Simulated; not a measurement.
# Liquid (K,Li)2CO3 at 1000 K (114 atoms): cheaper and dearer calculations compared

Aim: see how far forces, energy, pressure and gap of liquid (K,Li)2CO3 at 1000 K (114 atoms) move when the settings change, and what each change costs. A setting counts as converged where the r.m.s. difference of forces stays under 1 % of the r.m.s. force.

Program: an electronic-structure code. Level of theory: Kohn-Sham DFT, PBE, PAW (set soft_2), plane waves. Results are calculated unless marked as measured.

Most raw output is cut from this account.

**1. The structure**

The cell holds 114 atoms: 19 C, 57 O, 14 K and 24 Li. Cell: a = 11.746 Å, b = 11.746 Å, c = 11.746 Å, α = 90.0°, β = 90.0°, γ = 90.0°. 14 K+, 24 Li+, 19 CO3 2- placed at random, at 1.9 g/cm³; overlaps pushed apart, then 10 ps at 1400 K with harmonic planar carbonate ions with charges +1 on C and -1 on O; Joung-Cheatham ions (J. Phys. Chem. B 112, 9020 (2008)); charges of ions scaled by 0.8. Snapshot after 20 ps at 1000 K and fixed volume. The starting density is a measured one.

Limits known from the start: The starting topology of bonds comes from the classical model, and needn't be the one that DFT or experiment would give. Sampling is at Γ alone, for a cell whose shortest periodic width is 12 Å.

**2. Plane-wave single point**

This run is the reference for what follows, at a cutoff of 420 eV.

Contents of input.yaml:

```yaml
crystal:
  lattice:
    - [11.7456, 0.0, 0.0]
    - [0.0, 11.7456, 0.0]
    - [0.0, 0.0, 11.7456]
  atoms:
    - { symbol: C, position: [0.3633, 0.1179, 0.45497] }
    - { symbol: O, position: [0.29484, 0.03402, 0.415] }
    - { symbol: O, position: [0.40287, 0.12035, 0.56771] }
    - { symbol: O, position: [0.41166, 0.18058, 0.37875] }
    - { symbol: C, position: [0.89035, 0.57996, 0.72313] }
    - { symbol: O, position: [0.85636, 0.57921, 0.82511] }
    - { symbol: O, position: [0.85616, 0.65283, 0.65552] }
    - { symbol: O, position: [0.96551, 0.51657, 0.69556] }
    - { symbol: C, position: [0.03678, 0.77847, 0.0564] }
    - { symbol: O, position: [0.09845, 0.75915, 0.1472] }
    - { symbol: O, position: [0.9356, 0.82168, 0.07154] }
    - { symbol: O, position: [0.05096, 0.73998, 0.96079] }
    - { symbol: C, position: [0.13852, 0.80104, 0.4958] }
    - { symbol: O, position: [0.14044, 0.78504, 0.39087] }
    - { symbol: O, position: [0.1272, 0.89892, 0.52535] }
    - { symbol: O, position: [0.10772, 0.71394, 0.54823] }
    - { symbol: C, position: [0.15667, 0.06878, 0.95651] }
    - { symbol: O, position: [0.1145, 0.12912, 0.03912] }
    - { symbol: O, position: [0.09242, 0.03836, 0.87608] }
    - { symbol: O, position: [0.25945, 0.069, 0.96578] }
    - { symbol: C, position: [0.96463, 0.07016, 0.30421] }
    - { symbol: O, position: [0.90523, 0.14947, 0.33851] }
    - { symbol: O, position: [0.06397, 0.10048, 0.27962] }
    - { symbol: O, position: [0.93573, 0.96132, 0.32855] }
    - { symbol: C, position: [0.85025, 0.59352, 0.25826] }
    - { symbol: O, position: [0.87154, 0.50119, 0.31008] }
    - { symbol: O, position: [0.88504, 0.68389, 0.31784] }
    - { symbol: O, position: [0.78735, 0.61203, 0.17341] }
    - { symbol: C, position: [0.98445, 0.20653, 0.6155] }
    - { symbol: O, position: [0.95592, 0.29429, 0.55305] }
    - { symbol: O, position: [0.97523, 0.22196, 0.72274] }
    - { symbol: O, position: [0.94925, 0.11119, 0.58274] }
    - { symbol: C, position: [0.64902, 0.95055, 0.45931] }
    - { symbol: O, position: [0.64955, 0.05536, 0.44237] }
    - { symbol: O, position: [0.63454, 0.9092, 0.56085] }
    - { symbol: O, position: [0.6604, 0.88926, 0.36956] }
    - { symbol: C, position: [0.5615, 0.03984, 0.11462] }
    - { symbol: O, position: [0.64258, 0.07073, 0.16877] }
    - { symbol: O, position: [0.47429, 0.02227, 0.16973] }
    - { symbol: O, position: [0.57858, 0.01917, 0.00874] }
    - { symbol: C, position: [0.79749, 0.93652, 0.817] }
    - { symbol: O, position: [0.76223, 0.86431, 0.88441] }
    - { symbol: O, position: [0.89903, 0.91974, 0.78607] }
    - { symbol: O, position: [0.77706, 0.03924, 0.82054] }
    - { symbol: C, position: [0.42415, 0.59142, 0.53572] }
    - { symbol: O, position: [0.34136, 0.53416, 0.56968] }
    - { symbol: O, position: [0.53718, 0.57521, 0.55237] }
    - { symbol: O, position: [0.39922, 0.64363, 0.44371] }
    - { symbol: C, position: [0.39255, 0.82927, 0.83952] }
    - { symbol: O, position: [0.36366, 0.8203, 0.94259] }
    - { symbol: O, position: [0.44834, 0.91127, 0.81826] }
    - { symbol: O, position: [0.34686, 0.76614, 0.75192] }
    - { symbol: C, position: [0.12472, 0.45783, 0.37461] }
    - { symbol: O, position: [0.15706, 0.54227, 0.32816] }
    - { symbol: O, position: [0.07697, 0.37234, 0.32194] }
    - { symbol: O, position: [0.09713, 0.46967, 0.47444] }
    - { symbol: C, position: [0.59405, 0.33582, 0.27375] }
    - { symbol: O, position: [0.55767, 0.44023, 0.30205] }
    - { symbol: O, position: [0.63948, 0.27729, 0.34001] }
    - { symbol: O, position: [0.56362, 0.30386, 0.17621] }
    - { symbol: C, position: [0.87155, 0.35966, 0.03116] }
    - { symbol: O, position: [0.90903, 0.36917, 0.93091] }
    - { symbol: O, position: [0.76769, 0.39555, 0.05983] }
    - { symbol: O, position: [0.93977, 0.30764, 0.10134] }
    - { symbol: C, position: [0.19954, 0.40368, 0.88761] }
    - { symbol: O, position: [0.22583, 0.49592, 0.90822] }
    - { symbol: O, position: [0.18822, 0.32815, 0.96515] }
    - { symbol: O, position: [0.20414, 0.38932, 0.77505] }
    - { symbol: C, position: [0.68972, 0.22784, 0.70302] }
    - { symbol: O, position: [0.71706, 0.31748, 0.76716] }
    - { symbol: O, position: [0.59733, 0.17495, 0.73617] }
    - { symbol: O, position: [0.70989, 0.21922, 0.60649] }
    - { symbol: C, position: [0.49661, 0.56825, 0.00891] }
    - { symbol: O, position: [0.59891, 0.58658, 0.00295] }
    - { symbol: O, position: [0.46312, 0.57488, 0.90883] }
    - { symbol: O, position: [0.43471, 0.61552, 0.08644] }
    - { symbol: K, position: [0.24331, 0.01162, 0.19822] }
    - { symbol: K, position: [0.50361, 0.33283, 0.52036] }
    [... 30 atom lines left out ...]
    - { symbol: Li, position: [0.07842, 0.40776, 0.62652] }
    - { symbol: Li, position: [0.07243, 0.2591, 0.20173] }
    - { symbol: Li, position: [0.80922, 0.15171, 0.48435] }
    - { symbol: Li, position: [0.13054, 0.9861, 0.39017] }
    - { symbol: Li, position: [0.05741, 0.24212, 0.93521] }
    - { symbol: Li, position: [0.64474, 0.48531, 0.1569] }
kpoints:
  mp_grid: { grid: [1, 1, 1] }
hamiltonian:
  xc: pbe
scf:
  occupations: { method: fixed }
output:
  forces: true
  stress: true
  populations: intrinsic
  dos:
    method: { smearing: { sigma: 0.08 } }
    de: 0.1
    projected: { site_lists: { C: [C], K: [K], Li: [Li], O: [O] } }
  eigenvalues: true
  write_density: true
  write_potential: true
  volumetric_format: npy
  elf: true
```

Run with:

```
> dft run input.yaml --threads 4 --pin off --max-ram 8192MiB --backend cpu --events-out ev --progress --plain --runs-dir out
```

The job ended after 13 s (4 threads of Intel Xeon 6975P-C (Granite Rapids), shared host; peak memory 2.2 GiB; 49 s of CPU time).

The run gave:

| Item | Value |
| --- | --- |
| free energy | -63593.5794 eV |
| free energy per atom | -557.8384 eV/atom |
| SCF cycles | 10 |
| pressure | 6.356 GPa |
| r.m.s. force component | 2.487 eV/Å |
| longest force | 12.87 eV/Å |
| Fermi energy | 3.555 eV |
| gap (highest filled to lowest empty level) | 1.778 eV |

The r.m.s. force component of 2.5 eV/Å and the pressure of 6.4 GPa set the scale for the differences below.

**3. Functional HSE06**

HSE06 mixes in a quarter of exact exchange at short range, which counters self-interaction, at a higher cost.

This step: Kohn-Sham DFT, HSE06, PAW (set soft_2), plane waves.

input.yaml, the sections that differ from step 2:

```yaml
hamiltonian:
  xc: hse06
output:
  forces: true
  stress: true
  populations: true
  dos:
    method: { smearing: { sigma: 0.1 } }
    de: 0.1
    projected: { site_lists: { C: [C], K: [K], Li: [Li], O: [O] } }
  eigenvalues: true
# crystal, kpoints, scf: as in step 2
```

The job ended after 3.4 min (4 threads; peak memory 5.5 GiB).

The program notes that the exchange threshold is loose for the stress and the SCF threshold is loose for the stress.

Forces differ from the reference by 425 meV/Å r.m.s., 17 % of their size; the pressure by -3.1 GPa and the gap by +1.7 eV. It took 3.4 min and 18 cycles; the reference's time can't be set against it, since the two runs asked for unlike analyses.

Numbers from this run:

```
free energy                                      : -63596.5033 eV
free energy per atom                             : -557.8641 eV/atom
SCF cycles                                       : 18
pressure                                         : 3.287 GPa
r.m.s. force component                           : 2.359 eV/Å
longest force                                    : 11.96 eV/Å
Fermi energy                                     : 2.302 eV
gap (highest filled to lowest empty level) : 3.446 eV
spilling of the projection                       : 0.009218
```

Length of the force by element and coordination:

```tsv
element	coordination	atoms	mean length of the force (eV/Å)	spread	least	most
C	all	19	5.27	2.20	1.25	10.2
K	all	14	0.554	0.228	0.311	0.911
K	3	2	0.454	0.0582	0.396	0.512
K	4	4	0.702	0.228	0.327	0.911
K	5	3	0.685	0.262	0.315	0.891
K	6	4	0.396	0.0808	0.311	0.490
K	7	1	0.398	0	0.398	0.398
Li	all	24	0.681	0.356	0.178	1.86
Li	3	2	0.49	0.0184	0.472	0.508
Li	4	9	0.675	0.285	0.178	1.16
Li	5	12	0.747	0.414	0.202	1.86
Li	6	1	0.316	0	0.316	0.316
O	all	57	4.03	2.44	0.519	12.0
O	2	1	7.11	0	7.11	7.11
O	3	11	4.36	2.51	1.28	8.91
O	4	27	4.05	2.55	0.713	12.0
O	5	18	3.62	2.09	0.519	9.13
```

Löwdin charges by element and coordination (they lack the spilled electrons, 0.050 e an atom on average):

```tsv
element	coordination	atoms	mean charge (e)	spread	least	most
C	all	19	0.704	0.0209	0.672	0.745
K	all	14	0.865	0.0108	0.848	0.890
K	3	2	0.876	0.0012	0.875	0.877
K	4	4	0.868	0.0146	0.848	0.890
K	5	3	0.855	0.0048	0.850	0.862
K	6	4	0.864	0.0047	0.858	0.871
K	7	1	0.864	0	0.864	0.864
Li	all	24	0.781	0.0153	0.760	0.826
Li	3	2	0.802	0.0243	0.777	0.826
Li	4	9	0.784	0.013	0.767	0.815
Li	5	12	0.777	0.0112	0.760	0.795
Li	6	1	0.762	0	0.762	0.762
O	all	57	-0.676	0.0453	-0.765	-0.577
O	2	1	-0.605	0	-0.605	-0.605
O	3	11	-0.663	0.0331	-0.735	-0.604
O	4	27	-0.679	0.0478	-0.765	-0.589
O	5	18	-0.683	0.0443	-0.751	-0.577
```

States in the cell by windows of 1 eV, zero at the Fermi level; the larger projections on atomic orbitals stand beside the total:

```tsv
from (eV)	to (eV)	total	O p	C p	O s	K p
-14	-13	31.2	0.4	0.1	0.0	30.6
-13	-11	0.0	0.0	0.0	0.0	0.0
-11	-10	6.0	3.4	0.0	1.5	0.0
-10	-9	19.7	11.4	0.6	4.9	0.1
-9	-8	41.1	25.4	6.4	6.4	0.2
-8	-7	55.2	35.8	11.3	6.2	0.3
-7	-6	29.9	19.2	6.7	3.0	0.1
-6	-5	2.0	1.9	0.0	0.0	0.0
-5	-4	20.2	19.1	0.1	0.1	0.0
-4	-3	52.0	49.7	0.2	0.2	0.1
-3	-2	71.1	68.8	0.1	0.1	0.1
-2	-1	29.7	28.9	0.0	0.0	0.0
-1	0	13.8	13.5	0.0	0.0	0.0
0	1	1.2	1.2	0.0	0.0	0.0
1	3	0.0	0.0	0.0	0.0	0.0
3	4	3.0	0.5	0.5	0.3	0.0
4	5	12.7	2.0	2.2	0.7	0.0
```

With fixed occupations the program's Fermi level is the highest filled level; weight inside the gap is the broadening of levels at its edges.

Between -26 and -14 eV lie 162 more states.

The stored curve holds about 536 of the 616 electrons; the rest, give or take the few that broadening carries across the Fermi level, lie in deeper levels below its range.

The levels nearest the highest filled one (over half full), pooled over k-points and spins:

```tsv
level less the highest filled one (eV)	occupation
-0.772	2
-0.738	2
-0.591	2
-0.566	2
-0.501	2
0	2
3.45	0
3.98	0
4.42	0
4.56	0
4.71	0
4.81	0
```

**4. Functional r2SCAN (500 eV)**

The meta-GGA r2SCAN uses the kinetic energy density as well as the density and its gradient. Besides, the cutoff goes from 420 to 500 eV.

This step: Kohn-Sham DFT, r2SCAN, PAW (set soft_2), plane waves.

input.yaml: that of step 3 with these lines changed.

```diff
@@ -10,3 +10,3 @@
 hamiltonian:
-  xc: hse06
+  xc: r2scan
 scf:
@@ -18,3 +18,3 @@
   dos:
-    method: { smearing: { sigma: 0.1 } }
+    method: { smearing: { sigma: 0.15 } }
     de: 0.1
```

Elapsed: 32 s, on 4 threads; peak memory 4.7 GiB.

Forces differ from the reference by 231 meV/Å r.m.s., 9.3 % of their size; the pressure by -2.5 GPa and the gap by +0.42 eV. It took 32 s and 11 cycles; the reference's time can't be set against it, since the two runs asked for unlike analyses.

**5. Accuracy high**

The program's preset is set to high. The cutoff stays at 420 eV, so this doesn't test the plane-wave basis.

This step: Kohn-Sham DFT, PBE, PAW (set soft_2), plane waves.

input.yaml, the sections that differ from step 4:

```yaml
hamiltonian:
  xc: pbe
output:
  forces: true
  stress: true
  populations: true
  dos:
    method: { smearing: { sigma: 0.1 } }
    de: 0.1
    projected: { site_lists: { C: [C], K: [K], Li: [Li], O: [O] } }
  eigenvalues: true
accuracy: high
# crystal, kpoints, scf: as in step 4
```

Elapsed: 14 s, on 4 threads; peak memory 2.4 GiB.

Forces differ from the reference by 0.018 meV/Å r.m.s., 7.0e-4 % of their size, well within a tolerance of 1 %.

**6. Cutoff 300 eV**

The basis is cut, and this run measures the price in accuracy. It goes from 420 to 300 eV.

input.yaml, the sections that differ from step 5:

```yaml
output:
  forces: true
  stress: true
  populations: intrinsic
  dos:
    method: { smearing: { sigma: 0.15 } }
    de: 0.1
    projected: { site_lists: { C: [C], K: [K], Li: [Li], O: [O] } }
  eigenvalues: true
basis:
  ecutwfc: "300 eV"
# crystal, kpoints, hamiltonian, scf: as in step 5
# accuracy: removed
```

Run time: 8.4 s. Hardware: 4 threads; peak memory 1.6 GiB; 31 s of CPU time.

The program notes that the cutoff lies under the one recommended for these potentials.

Forces differ from the reference by 109 meV/Å r.m.s., 4.4 % of their size, over a tolerance of 1 %; the energy by +256 meV/atom, the pressure by +0.56 GPa and the gap by -0.0074 eV. The setting is coarser than the default on purpose.

**7. What each setting buys**

Each row is set against the plane-wave reference (Kohn-Sham DFT, PBE, PAW (set soft_2), plane waves; r.m.s. force component 2.49 eV/Å). Energies are set beside the reference only for runs with its functional, potentials and electron count. The program adds a Pulay correction for the finite basis to its stress, so pressure follows the cutoff otherwise than in a code without one. Times are for 4 threads of Intel Xeon 6975P-C (Granite Rapids), shared host. The reference's time includes ELF and grids, which some other runs skip.

```tsv
run	Δ force, r.m.s. (meV/Å)	share of r.m.s. force (%)	Δ energy (meV/atom)	Δ pressure (GPa)	Δ gap (eV)	cycles	time	host memory (GiB)
reference	-	-	-	-	-	10	13 s	2.2
functional HSE06	425	17.1	-	-3.07	1.67	18	3.4 min	5.5
functional r2SCAN (500 eV)	231	9.28	-	-2.54	0.421	11	32 s	4.7
accuracy high	0.018	7.0e-4	0	0	-1.0e-4	13	14 s	2.4
cutoff 300 eV	109	4.38	256	0.558	-0.0074	10	8.4 s	1.6
```

**8. The reference in detail**

With the settings judged, the reference run is read for its physics.

Length of the force by element:

```tsv
element	coordination	atoms	mean length of the force (eV/Å)	spread	least	most
C	all	19	4.95	2.10	1.36	9.97
K	all	14	0.551	0.236	0.288	0.907
Li	all	24	0.655	0.351	0.187	1.88
O	all	57	4.43	2.75	0.502	12.9
```

Intrinsic-atomic-orbital charges by element:

```tsv
element	coordination	atoms	mean charge (e)	spread	least	most
C	all	19	0.608	0.0195	0.579	0.647
K	all	14	0.857	0.011	0.838	0.880
Li	all	24	0.766	0.0154	0.746	0.814
O	all	57	-0.735	0.0457	-0.825	-0.636
```

Density of states as counts of states in windows of 1 eV (from the Fermi level), total and the larger projections:

```tsv
from (eV)	to (eV)	total	O p	C p	O s	K p
-14	-13	58.2	0.6	0.1	0.1	57.2
-13	-12	6.0	0.1	0.0	0.0	5.9
-12	-11	0.0	0.0	0.0	0.0	0.0
-11	-10	2.0	1.1	0.0	0.5	0.0
-10	-9	10.2	5.8	0.2	2.6	0.0
-9	-8	36.0	21.3	4.0	7.1	0.2
-8	-7	54.9	34.1	11.5	6.9	0.3
-7	-6	48.2	31.0	9.7	5.9	0.2
-6	-5	2.6	2.2	0.1	0.1	0.0
-5	-4	18.4	17.3	0.1	0.1	0.0
-4	-3	55.7	53.1	0.2	0.2	0.1
-3	-2	72.0	69.4	0.2	0.2	0.1
-2	-1	26.6	25.9	0.0	0.0	0.0
-1	0	14.6	14.3	0.0	0.0	0.0
0	1	0.8	0.8	0.0	0.0	0.0
1	2	2.0	0.5	0.4	0.2	0.0
2	3	7.6	1.6	1.7	0.4	0.0
3	4	25.9	5.8	6.1	0.9	0.1
4	5	29.8	4.6	4.6	0.9	0.0
```

The curve was stored every 0.10 eV, coarse against its broadening of 0.08 eV, so these counts are rough.

With fixed occupations the program's Fermi level is the highest filled level; weight inside the gap is the broadening of levels at its edges.

Between -26 and -14 eV lie 134 more states.

The stored curve holds about 540 of the 616 electrons; the rest, give or take the few that broadening carries across the Fermi level, lie in deeper levels below its range.

The levels nearest the highest filled one (over half full), pooled over k-points and spins:

```tsv
level less the highest filled one (eV)	occupation
-0.730	2
-0.706	2
-0.542	2
-0.539	2
-0.486	2
0	2
1.78	0
2.29	0
2.67	0
2.85	0
2.99	0
3.07	0
```

Valence density in the ac plane at fractional y = 0.360, with atoms of O and C and K and Li within 0.2 Å of it. It is the smooth field of the valence electrons, not physical close to the nuclei.

Values in e/Å³, 13 rows by 16 columns, each cell a mean:
```
0.1 0.1 1.8 2.9 0.3 0.1 0.3 0.3 0.0 0.0 0.0 0.1 0.1 0.9 4.4 1.7
0.1 0.1 0.6 1.2 0.3 0.1 1.4 1.6 0.2 0.0 0.0 0.1 0.1 0.3 1.9 0.8
0.0 0.1 0.9 2.9 0.6 0.1 0.3 0.4 0.1 0.0 0.3 1.4 0.5 0.5 3.1 0.1
0.0 0.1 0.5 1.4 0.3 0.0 0.0 0.0 0.0 0.0 0.3 1.1 0.5 0.2 1.0 0.1
0.1 0.3 0.0 0.0 0.0 0.0 0.0 0.0 0.1 0.0 0.0 0.1 0.1 0.0 0.1 0.1
0.2 0.1 0.0 0.0 0.0 0.0 0.1 1.2 1.8 0.3 0.1 0.2 0.1 0.0 0.2 0.6
0.1 0.1 0.1 0.0 0.0 0.0 0.1 1.7 2.5 0.4 0.0 0.1 0.1 0.0 0.1 0.2
0.2 0.4 0.1 0.0 0.0 0.0 0.0 0.1 0.2 0.1 0.1 0.0 0.0 0.0 0.0 0.0
1.5 4.4 0.7 0.0 0.1 0.2 0.1 0.1 0.3 0.7 0.4 0.1 0.0 0.0 0.3 0.1
0.5 1.5 0.3 0.1 0.9 3.0 1.3 0.1 0.5 1.5 0.6 0.1 0.0 0.2 3.7 0.4
0.1 0.1 0.0 0.0 0.7 2.4 1.0 0.1 0.7 1.1 0.2 0.1 0.1 0.1 0.2 0.2
0.2 0.0 0.0 0.0 0.0 0.1 0.0 0.0 0.2 0.3 0.1 0.5 1.4 0.6 1.1 1.1
0.1 0.1 0.5 0.7 0.1 0.0 0.0 0.0 0.0 0.0 0.0 0.6 2.1 1.6 1.7 0.5
```
Columns run along a (11.7 Å), rows up along c (11.7 Å). Atoms in or near the plane, at fractional coordinates: O at (0.08, 0.32), C at (0.87, 0.03), O at (0.91, 0.93), K at (0.34, 0.23), Li at (0.89, 0.78), Li at (0.90, 0.27).

[end of part 1 of 2]

[Logs are printed without paths, hosts, clocks, repeated set-up lines and the standing remarks that a program may print on its own settings, such as how far it seeks lower states.]

[Hosts, paths, dates, database ids (printed as entryN), source tags and the programs' standing remarks are cut or masked in the printed files.]
